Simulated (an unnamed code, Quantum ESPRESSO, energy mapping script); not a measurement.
## From total energies to J, by hand: MnPd

Given the energies of a few magnetic orders of MnPd, solve for the couplings by hand and predict the energy of an order left out.

Method: PBE; plane waves, collinear spin, no spin–orbit coupling, in the unnamed code.

The experiments to compare with:

For MnPd, L1_0 (CuAu-I type) (bulk crystal), “Crystal and magnetic structure of antiferromagnetic Mn2PtPd” (2020, arxiv:2003.11569) quotes earlier work: ordering temperature (Neel temperature) 780 K [literature value quoted for comparison; sample details not given].

In doubt: warnings of the run leave room for a lower electronic state (unnamed code), so energies may not be the lowest and differences between runs may mislead.

### 1. Starting point

It takes space group P4/mmm (No. 123, tetragonal). Conventional cell: a = 2.877 Å, b = 2.877 Å, c = 3.585 Å, α = 90.00°, β = 90.00°, γ = 90.00°. Mn has 8 Pd at 2.71 Å and 4 Mn at 2.88 Å nearest. Pd has 8 Mn at 2.71 Å and 4 Pd at 2.88 Å nearest. Farther neighbours are not listed.

Structure file:

```cif
data_structure
_symmetry_space_group_name_H-M 'P 1'
_symmetry_Int_Tables_number 1
_cell_length_a 2.8770
_cell_length_b 2.8770
_cell_length_c 3.5850
_cell_angle_alpha 90.000
_cell_angle_beta 90.000
_cell_angle_gamma 90.000
_cell_volume 29.67
loop_
_atom_site_label
_atom_site_type_symbol
_atom_site_fract_x
_atom_site_fract_y
_atom_site_fract_z
_atom_site_occupancy
Mn1 Mn 0.00000 0.00000 0.00000 1
Pd2 Pd 0.50000 0.50000 0.50000 1
```

### 2. Two of the runs

The parallel order and one order with opposed moments, in one cell and on one mesh:

File input.yaml:

```yaml
crystal:
  lattice:
    - [2.877, 0.0, 0.0]
    - [0.0, 2.877, 0.0]
    - [0.0, 0.0, 7.17]
  atoms:
    - { symbol: Mn, position: [0.0, 0.0, 0.0], spin: 3.5 }
    - { symbol: Mn, position: [0.0, 0.0, 0.5], spin: 3.5 }
    - { symbol: Pd, position: [0.5, 0.5, 0.25] }
    - { symbol: Pd, position: [0.5, 0.5, 0.75] }
magnetization:
  spin_polarized: true
kpoints:
  mp_grid: { grid: [13, 13, 5] }
hamiltonian:
  xc: pbe
scf:
  occupations: { method: fermi_dirac, width: 0.1 }
output:
  eigenvalues: true
```

Command:

```sh
dft run input.yaml --threads 8 --pin off --max-ram 14336MiB --backend cpu --events-out ev --progress --plain --runs-dir out
```

Numbers of over 12 decimals in the logs are rounded to 6 here.

The log of the run:

```text
Engine: dft, aarch64-unknown-linux-gnu
Pseudopotentials: kind: paw
Pseudopotential: Mn, paw, valence charge 15, recommended cutoff 420 eV (normal), Mn.paw
Pseudopotential: Pd, paw, valence charge 18, recommended cutoff 420 eV (normal), Pd.paw
Functional definition: PBE
  parameter kappa = 0.804
  parameter beta = 0.066725
  exchange = pbe_x(kappa = kappa, mu = beta*pi^2/3)
[...]
k-point 0 ↑: bands = [... 29 lower, 15.4298, 15.4298, 15.5736, 15.6984, 15.8144, 15.8860, 15.9452, 16.5833, ... 7 higher]
  k-point 1 ↑: bands = [... 29 lower, 15.5203, 15.6331, 15.6641, 15.6641, 15.9063, 16.0728, 16.3077, 16.5460, ... 7 higher]
  k-point 2 ↑: bands = [... 29 lower, 15.4456, 15.6422, 15.7962, 16.0656, 16.0656, 16.2744, 16.4387, 16.4594, ... 7 higher]
  k-point 83 ↓: bands = [... 29 lower, 17.6837, 18.0395, 18.0638, 19.7530, 19.8073, 20.3503, 20.3705, 21.4848, ... 7 higher]
[key lines of the parts left out:]
SCF converged after 13 iterations
Magnetization: 8.6873 μB (37.3437 up, 28.6563 down)
Free energy (F): -21744.017557 eV
Fermi energy:    17.452568 eV
```

It took 3.9 s on 8 threads of Arm Neoverse V2, shared host; peak memory 0.67 GiB; 27 s of CPU time.

input.yaml: that of step 2 with these lines changed.

```diff
@@ -7,3 +7,3 @@
     - { symbol: Mn, position: [0.0, 0.0, 0.0], spin: 3.5 }
-    - { symbol: Mn, position: [0.0, 0.0, 0.5], spin: 3.5 }
+    - { symbol: Mn, position: [0.0, 0.0, 0.5], spin: -3.5 }
     - { symbol: Pd, position: [0.5, 0.5, 0.25] }
```

The log of the run:

```text
[...]
Crystal: 4 atoms, lattice volume = 59.347 Å³
Basis set: ecut = 420 eV, 1155 PW (Γ)
Bands: 44, of which v1, the nominal top of the filled ones, is band 33 counted from 1 (32 counted from 0)
Symmetry: 16 space group operations
[...]
k-points: 84 of 845
[...]
Starting moments: Σ|m| = 7 μB on 2 of 4 sites
[...]
k-point 0 ↑: bands = [... 29 lower, 15.9021, 15.9319, 16.2246, 16.2246, 16.3725, 17.7068, 19.0328, 19.4446, ... 7 higher]
  k-point 1 ↑: bands = [... 29 lower, 15.9088, 16.2564, 16.2564, 16.3735, 16.3880, 17.6970, 19.0028, 19.4083, ... 7 higher]
  k-point 2 ↑: bands = [... 29 lower, 15.8726, 16.3073, 16.3073, 16.4108, 17.4602, 17.6810, 18.7533, 19.3494, ... 7 higher]
  k-point 83 ↓: bands = [... 29 lower, 16.5831, 16.7447, 17.4056, 17.7007, 17.7595, 19.7750, 20.2836, 20.7557, ... 7 higher]
[key lines of the parts left out:]
SCF converged after 11 iterations
Magnetization: 0.0000 μB (33.0000 up, 33.0000 down)
Free energy (F): -21743.991103 eV
Fermi energy:    17.480985 eV
```

Wall time 2.5 s (8 threads); peak memory 0.65 GiB.

At zero occupation width the energies are -21743.98498 and -21743.94476 eV for 2 Mn atoms, so ΔE = 1000 × (-21743.94476 − (-21743.98498)) / 2 = 20.11 meV a magnetic atom.

### 3. The orders used, and who is opposed

Each order is measured in this way from the parallel run of its own cell. n counts, for a mean magnetic atom, the neighbours of each shell whose moment is opposed.

| order | ΔE (meV) | n at 2.88 Å (of 4) | n at 3.58 Å (of 2) | n at 4.07 Å (of 4) |
| --- | --- | --- | --- | --- |
| compensated +− in cell A | ? | 4 | 2 | 0 |
| compensated +− in cell B | 20.11 | 0 | 2 | 0 |
| compensated +− in cell C | -128.67 | 2 | 0 | 4 |
| compensated +− in cell D | -276.92 | 4 | 0 | 0 |

Wanted: the couplings, and ΔE of the order “compensated +− in cell A”.

### 4. The equations

With E = −Σ J e·e over ordered pairs of unit vectors, an atom's energy is −Σ J (z − 2n), since each opposed neighbour turns +1 into −1. Against the parallel order, ΔE = 2 Σ n J:

- 4 J₂ = 20.11
- 4 J₁ + 8 J₃ = -128.67
- 8 J₁ = -276.92

Cramer's rule: the determinant of the left side is D = 256.0; with the column of each J replaced by the energies it is D₁ = -8861, D₂ = 1287 and D₃ = 313.3. So J₁ = -34.6 meV, J₂ = 5.03 meV and J₃ = 1.22 meV.

### 5. The order left out

ΔE = 8 × (-34.6) + 4 × (5.03) = -256.81 meV.

### 6. Mean-field temperature

In the lowest order (compensated +− in cell D) a spin feels the field h = 2 J₀ m with J₀ = Σ J (z − 2n) = (-34.6) × (-4) + (5.03) × (2) + (1.22) × (4) = 153.4 meV. For classical unit spins m ≈ h/3k_BT near the transition, so k_BT = 2 J₀/3 and T = 2 × 153.4 / (3 × 0.08617) = 1187 K.

### 7. Results

```json
{"J₁, Mn–Mn at 2.88 Å": "-34.6 meV", "J₂, Mn–Mn at 3.58 Å": "5.03 meV", "J₃, Mn–Mn at 4.07 Å": "1.22 meV", "ΔE predicted for the withheld order": "-257 meV", "ΔE of the withheld run": "-178 meV", "mean-field temperature by hand": "1187 K"}
```

What this shows: The hand solution predicts -256.81 meV and the withheld run gave -177.95 meV, a miss of 78.86 meV on a scale of 277 meV. Farther shells, terms beyond the Heisenberg form or the mesh can cause that. A least-squares fit to all 4 orders gives -31.3, 11.6 and -0.419 meV. The least-squares couplings give 1136 K in mean field and 741 K by Monte Carlo, which keeps the fluctuations. Classical unit spins leave out the factor (S+1)/S, and mean field runs high for given couplings; the two errors pull opposite ways. Every order is gapless on its mesh at this level, so a short model of fixed moments is a rougher picture than for an insulator. This set was picked because its moments stay put and its equations are well conditioned; many sets are less well behaved. Shells left out of the hand model add to these values wherever the orders used reverse them, so each J is partly a sum. The orders cannot split some shells at all: the value at 2.88 Å holds J(2.88) + 2 J(6.43), the value at 3.58 Å holds J(3.58) + 4 J(5.42) + 4 J(6.78) and the value at 4.07 Å holds J(4.07) + 2 J(5.42). A fit with one more shell, at 4.60 Å, gives -30, 15, 1.2 and -2.5 meV and 1339 K in mean field.

Comparison with the measured values:

| quantity | measured | mean field, by hand | Monte Carlo, fitted couplings |
| --- | --- | --- | --- |
| ordering temperature (classical spins) (K) | 780 | 1187 (+52.2 %) | 741 (-4.9 %) |

Measured values from arxiv:2003.11569 (2020).

**Verdict.** For the ordering temperature, of the levels listed nearest comes Monte Carlo, fitted couplings (-4.9 %) and farthest mean field, by hand (+52.2 %). No cell relaxation is part of this session.

[Logs and program files are shortened in this print: banners, set-up blocks, solver, clock and traceback lines can be left out without a mark of their own.]

[Logs are printed without paths, hosts, clocks, repeated set-up lines and the standing remarks that a program may print on its own settings, such as how far it seeks lower states.]

[Hosts, paths, dates, database ids (printed as entryN), source tags and the programs' standing remarks are cut or masked in the printed files.]

[Where a cell is said to come from a database of computed structures, the database is the Materials Project.]

[This study's Quantum ESPRESSO runs used version 7.5.]
